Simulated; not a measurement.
# InCl with random displacements of 0.13 Å: unfolded bands, part 2 of 2

How much of the parent's band structure survives atomic motion in InCl with random displacements of 0.13 Å? Spin–orbit coupling is left out of the bands unless a step names it.

DFT, r2SCAN, plane-wave PAW, default files, scalar-relativistic.

So far: Set-up; Effective bands.

## Step 2: Effective bands (continued)

Valence density in the ab plane at fractional z = 0.126, with atoms of In and Cl within 0.2 Å of it. It is the smooth field of the valence electrons, not physical close to the nuclei.

Ten steps, logarithmic in the rise over the least value, from '_' (0.01 × 1e0 e/Å³) to '@' (9.75 × 1e0 e/Å³), each cell a mean:
```
____::==******++--............______
____::--==++==--..__________________
____..::::::::..____________________
______......________________________
..________________________..::::::..
..______________________..--==++==::
..____________________..--**##%%**--
..________............::++%%@@@@##--
..____..::------::....--**@@@@%%**--
____..::==++++++--::..--++##%%**==..
____::==++++**++==::..::==++==--::__
__..::++**==++++--::....::::::..____
__..--++**++**==::..________________
__..::==++++==--..__________________
____::------::..____________________
____........________________________
____________________________........
________________________..::----::..
..____________________..--++****==::
..________..::::::....::++%%@@##++::
..____..::--====--::::==##@@@@%%++::
______::==++**++==--::==##@@%%**--..
____..--++++==**++--::--**##**==::__
____::==**====**==::..::----::..____
```
Columns run along a (6.6 Å), rows up along b (8.8 Å). Atoms in or near the plane, at fractional coordinates: In at (0.77, 0.14), In at (0.80, 0.65), Cl at (0.32, 0.03), Cl at (0.30, 0.50).

Electrostatic potential energy in the ab plane at fractional z = 0.126, with atoms of In and Cl within 0.2 Å of it. With pseudopotentials it is smooth inside the atoms' cores, unlike the true potential.

Ten even steps from '0' (-40 eV) to '9' (9 eV), each cell a mean:
```
999720169999889999
999876799999999999
999999999999999999
999999999999999999
999999999999998888
999999999999875458
899999999999731126
999999999998400026
999999899997200037
999985368997311268
999830038998645789
999600038999888999
999500169999999999
999744799999999999
999989999999999999
999999999999999999
999999999999999999
999999999999987789
999999999998743368
999999999997300148
999998778985100158
999973127885100279
999830006886223689
999710017988667899
```
Columns run along a (6.6 Å; values clipped at the 3rd and 97th percentile), rows up along b (8.8 Å). Atoms in or near the plane, at fractional coordinates: In at (0.77, 0.14), In at (0.80, 0.65), Cl at (0.32, 0.03), Cl at (0.30, 0.50).

The spectra weight each projected shell by its atomic cross section (Dirac–Hartree–Slater) and angular factor, for linear light with the analyser at 0° from the polarisation. Broadening, on top of any smearing of the DOS itself: a Gaussian of 0.6 eV and a Lorentzian of 0.1 eV plus 0.08 times the binding energy (full widths), Fermi edge at 300 K. Curves are cut 10 eV under the photon energy, above any shell that the free atom's threshold puts out of reach, or at the lower edge of the window: 11.2 eV at 21.2 eV, 17.8 eV at 100 eV, 17.8 eV at 250 eV, 17.8 eV at 1486.7 eV and 17.8 eV at 5414.7 eV. Dipole terms alone, which is rough above 3 keV; no background, satellites or final-state effects.

Share of each shell in the spectrum's area (%), by photon energy:

```csv
shell,21.2 eV,100 eV,250 eV,1486.7 eV,5414.7 eV
In 5s,0.0,2.1,2.5,3.1,13.6
In 5p,1.8,0.1,0.3,0.7,1.8
In 4d,0.0,57.7,59.2,82.8,62.9
Cl 3s,0.0,11.0,10.8,8.1,18.8
Cl 3p,98.2,29.2,27.2,5.3,2.9
```

## Step 3: The host crystal

System of this step: InCl. It takes space group Cmc2_1 (No. 36, orthorhombic). Conventional cell: a = 4.411 Å, b = 12.440 Å, c = 4.544 Å, α = 90.00°, β = 90.00°, γ = 90.00°. Nearest to In lie 3 Cl at 2.87 to 3.16 Å. Nearest to Cl lie 3 In at 2.87 to 3.16 Å. Farther neighbours and most contacts between anions are not listed.

The perfect host is the reference for the supercell.

Input file input.yaml:

```yaml
crystal:
  lattice:
    - [2.205718, -6.219938, 0.0]
    - [2.205718, 6.219938, 0.0]
    - [0.0, 0.0, 4.544146]
  atoms:
    - { symbol: In, position: [0.613621, 0.386379, 0.750097] }
    - { symbol: In, position: [0.386379, 0.613621, 0.250097] }
    - { symbol: Cl, position: [0.844461, 0.155539, 0.765903] }
    - { symbol: Cl, position: [0.155539, 0.844461, 0.265903] }
kpoints:
  mp_grid: { grid: [8, 8, 6] }
  band_path:
    path:
      - [[0.0, 0.0, 0.0], [-0.5, 0.5, 0.0], [-0.281439, 0.718561, 0.0]]
      - [[0.281439, 0.281439, 0.0], [0.0, 0.0, 0.0], [0.0, 0.0, 0.5], [0.281439, 0.281439, 0.5]]
      - [[-0.281439, 0.718561, 0.5], [-0.5, 0.5, 0.5]]
    npoints: 11
scf:
  occupations: { method: fermi_dirac, width: 0.02 }
  n_extra_bands: 12
hamiltonian:
  xc: r2scan
  pseudopotentials: { kind: paw }
output:
  forces: true
  stress: true
  dos:
    projected: true
    de: 0.05
    e_range: [-30, 12]
    nscf_kmesh: { grid: [10, 10, 10] }
  fatbands: true
```

Run with:

```console
$ dft run input.yaml --threads 4 --pin off --max-ram 10240MiB --backend cpu --events-out ev --progress --plain --runs-dir out
```

Numbers of over 12 decimals in the logs are rounded to 6 here.

The program printed:

```text
[...]
Crystal: 4 atoms, lattice volume = 124.686 Å³
Basis set: ecut = 500 eV, 3179 PW (Γ), exchange–correlation on 200×200×144 points (64 copies of the dense FFT grid, shifted against one another)
Bands: 32, of which v1, the nominal top of the filled ones, is band 20 counted from 1 (19 counted from 0)
Symmetry: 4 space group operations
[...]
k-points: 84 of 384 (time reversal used)
[...]
SCF iter   1: F=—  HF=-13394.542050 eV  |F-HF|=—  |Δ(HF+E_count)|=         —  Δρ=5.62e-3  dr2=2.75e-2  dr2_τ=2.24e-3  ethr=1.77e-3  ⟨swp⟩=7.1  Hψ=13445  notcnv=0  defer=112
[...]
SCF iter   7: F=-13394.549407 eV  HF=-13394.549407 eV  |F-HF|=1.31e-9  |Δ(HF+E_count)|=   4.59e-8  Δρ=2.38e-6  dr2=7.03e-9  dr2_τ=2.31e-10  ethr=2.50e-10  ⟨swp⟩=10.8  Hψ=14883  notcnv=0
SCF 1 converged in 7 iterations: F = -13394.549407 eV  dr2 = 7.03e-9
[...]
NSCF: frozen V_eff on 69 k-points
[...]
SCF converged after 7 iterations
Free energy (F): -13394.549407 eV
[...]
Internal energy: -13394.549407 eV  (E = F + TS)
E sigma→0 (E₀):  -13394.549407 eV
Fermi energy:    5.189114 eV
[...]
--- Forces (eV/Å), atoms counted from 1 ---
  atom   1  In     0.00000000    -0.08705748    -0.00175977
  atom   2  In     0.00000000     0.08705748    -0.00175977
  atom   3  Cl     0.00000000     0.12371701     0.00176175
  atom   4  Cl     0.00000000    -0.12371701     0.00176175
  max |Σ_I F_I| component: 3.97e-6 eV/Å
--- Stress (GPa, compression-positive) ---
       -0.988384       0.000000       0.000000
        0.000000      -1.185347       0.000000
        0.000000       0.000000      -1.057302
  P = ⅓ Tr σ = -1.0770 GPa (-10.770 kbar)
--- Band table (eV; the first three rows and the last of 84) ---
  k-point 0: bands = [... 16 lower, 0.9807, 1.4386, 1.4945, 3.2982, 8.1456, 9.0295, 9.1124, 9.8178, ... 8 higher]
  k-point 1: bands = [... 16 lower, 1.0745, 1.4687, 1.9483, 3.4104, 7.9620, 8.3369, 8.8896, 9.5522, ... 8 higher]
  k-point 2: bands = [... 16 lower, 1.2522, 1.5039, 2.6873, 3.5770, 7.0103, 8.0569, 8.5641, 8.8194, ... 8 higher]
  k-point 83: bands = [... 16 lower, 1.5022, 1.5022, 3.5125, 3.5125, 6.4604, 6.4604, 8.9139, 8.9139, ... 8 higher]
```

Run time: 36 s. Hardware: 4 threads of AMD EPYC 7B13 (Zen 3), shared host; peak memory 1.1 GiB; 2.4 min of CPU time.

Numbers from this step:

| Item | Value |
| --- | --- |
| free energy | -13394.5494 eV |
| Fermi energy | 5.189 eV |
| symmetry operations | 4 |
| pressure | -1.077 GPa |
| gap on the k-mesh | 1.674 eV |
| gap on the path | 1.755 eV |
| least direct gap on the path | 1.827 eV |
| valence top on path | 0.0044 eV |

Electronic bands along the path, in eV, zero at the valence-band maximum; v1 is the highest filled band, c1 the lowest empty one:

```csv
point,v4,v3,v2,v1,c1,c2,c3,c4
Γ,-3.37,-2.91,-2.85,-1.05,3.80,4.68,4.76,5.47
0.45 of the way,-2.98,-2.87,-2.86,-1.09,3.35,4.44,4.97,5.25
Y,-3.00,-2.80,-1.63,-1.54,2.61,4.18,5.14,5.39
0.45 of the way,-2.96,-2.90,-1.57,-1.02,2.84,3.81,3.96,4.61
C0,-2.96,-2.87,-1.48,-0.04,2.14,2.85,3.35,3.74
jump to Σ0,-2.96,-2.87,-1.48,-0.04,2.14,2.85,3.35,3.74
0.55 of the way,-2.96,-2.82,-1.89,-0.66,2.37,4.09,4.30,4.71
Γ,-3.37,-2.91,-2.85,-1.05,3.80,4.68,4.76,5.47
0.45 of the way,-3.19,-2.86,-2.14,-0.86,3.19,4.13,4.40,4.64
Z,-2.91,-2.91,-1.01,-1.01,2.71,2.71,4.28,4.28
0.45 of the way,-3.10,-3.10,-1.69,-1.69,3.39,3.39,4.22,4.22
A0,-3.23,-3.23,-1.76,-1.76,2.96,2.96,4.46,4.46
jump to E0,-3.23,-3.23,-1.76,-1.76,2.96,2.96,4.46,4.46
0.45 of the way,-2.87,-2.87,-1.11,-1.11,2.31,2.31,4.54,4.54
T,-2.85,-2.85,-0.84,-0.84,2.11,2.11,4.57,4.57
```

Of the projections kept (In s, In p, Cl s, Cl p, not projected), the largest for each band there; the rest of the weight can lie on other orbitals:

```csv
point,v4,v3,v2,v1,c1,c2,c3,c4
Γ,Cl p 0.92,Cl p 0.94,Cl p 0.96,In s 0.57,In p 0.66,In p 0.82,In p 0.91,not projected 0.68
Y,Cl p 0.93,Cl p 0.97,In s 0.66,Cl p 0.66,In p 0.72,In p 0.90,In p 0.65,In p 0.85
C0,Cl p 0.99,Cl p 0.98,Cl p 0.48,In s 0.65,In p 0.77,In p 0.89,In p 0.97,In p 0.70
Σ0,Cl p 0.99,Cl p 0.98,Cl p 0.48,In s 0.65,In p 0.77,In p 0.89,In p 0.97,In p 0.70
Γ,Cl p 0.92,Cl p 0.94,Cl p 0.96,In s 0.57,In p 0.66,In p 0.82,In p 0.91,not projected 0.68
Z,Cl p 0.99,Cl p 0.99,Cl p 0.48,Cl p 0.48,In p 0.69,In p 0.69,In p 0.95,In p 0.95
```

Recipe: projected DOS times atomic cross section and asymmetry factor (unpolarised light, 60° from the beam), occupied states only, Fermi edge at 77 K, a Lorentzian width of 0.05 eV growing by 0.08 eV per eV of binding energy, and a resolution of 0.1 eV. Curves are cut 10 eV under the photon energy, above any shell that the free atom's threshold puts out of reach, or at the lower edge of the window: 11.2 eV at 21.2 eV, 17.2 eV at 100 eV, 17.2 eV at 250 eV, 17.2 eV at 1486.7 eV and 17.2 eV at 9251.7 eV. Matrix elements of the solid and inelastic losses aren't modelled, nor non-dipole terms, which matter above 3 keV.

How the area divides among the shells (%):

```csv
shell,21.2 eV,100 eV,250 eV,1486.7 eV,9251.7 eV
In 5s,0.1,2.0,1.7,2.6,19.2
In 5p,1.7,0.2,0.3,0.6,2.1
In 4d,0.0,54.7,70.1,84.5,56.2
Cl 3s,0.0,10.3,7.3,6.6,19.3
Cl 3p,98.2,32.9,20.6,5.7,3.1
```

At this level the gap is 1.75 eV on the path.

## Step 4: Results

```
least gap of the main run, on its meshes and path                                                       : 1.60 eV
valence top among the solved points                                                                     : -0.01 eV, weight 0.94 at (0.25, 0.25, 0.00) of the small cell's zone
conduction bottom among the solved points                                                               : 1.72 eV, weight 0.96 at (0.21, 0.21, 0.00) of the small cell's zone
weight of the stored levels near the edges (6 eV each way at most) held by levels of under half a state : 42 %, in 27.8 levels a point
strongest listed peak within 13 eV of the zero, at 1486.7 eV                                            : 3.1 eV binding, mostly Cl 3p
strongest listed peak within 13 eV of the zero, at 21.2 eV                                              : 3.1 eV binding, mostly Cl 3p
```

In words: In InCl with random displacements of 0.13 Å, 26 % of the unfolded weight of the stored levels near the edges (6 eV each way at most) lies in levels of weight 0.8 or more, which follow one band of the small cell, and 42 % in levels under 0.5 (counting the strongest levels, 40 or so a point); close or degenerate levels can share a band's weight without a visible splitting, and the cell has a gap of 1.60 eV. At 21.2 eV the valence spectrum has its highest listed peaks within 10.8 eV at 1.7 eV (Cl 3p) and 3.1 eV (Cl 3p). At 1486.7 eV the valence spectrum has its highest listed peak within 13 eV at 3.1 eV (Cl 3p), and the deeper In 4d line at 14.3 eV is higher still (without the spin–orbit splitting that a measurement shows). The shell named is the one with most of the intensity, cross sections included, not always the one with most states there. In the main run, from 1486.7 eV towards hard X-rays the Cl 3s share grows by 11 points, as its cross section falls more slowly with photon energy than those of the shells it gains on. The structure comes from a computed Materials Project entry, not from a measurement. Semilocal functionals put filled localised shells such as In 4d too near the top of the filled states. The spectra rest on a 4×4×4 mesh, so closely spaced maxima can be ripples of the mesh. Spin–orbit coupling is left out, which matters for the heavy atoms here. Semilocal Kohn–Sham gaps are too small. Point labels of the unfolded spectra are those of the small cell's ideal zone; band tables of other cells use their own zones, and a strained cell shifts the points a little. One cell of 16 atoms and one direction of each star were sampled; over many such cells the split levels would merge into broadened bands.

[Logs are printed without paths, hosts, clocks, repeated set-up lines and the standing remarks that a program may print on its own settings, such as how far it seeks lower states.]

[Hosts, paths, dates, database ids (printed as entryN), source tags and the programs' standing remarks are cut or masked in the printed files.]

[Maps of the electrostatic potential energy from the program leave out the sawtooth potential of an applied field or a dipole correction, so their vacuum need not be flat; work functions include it.]
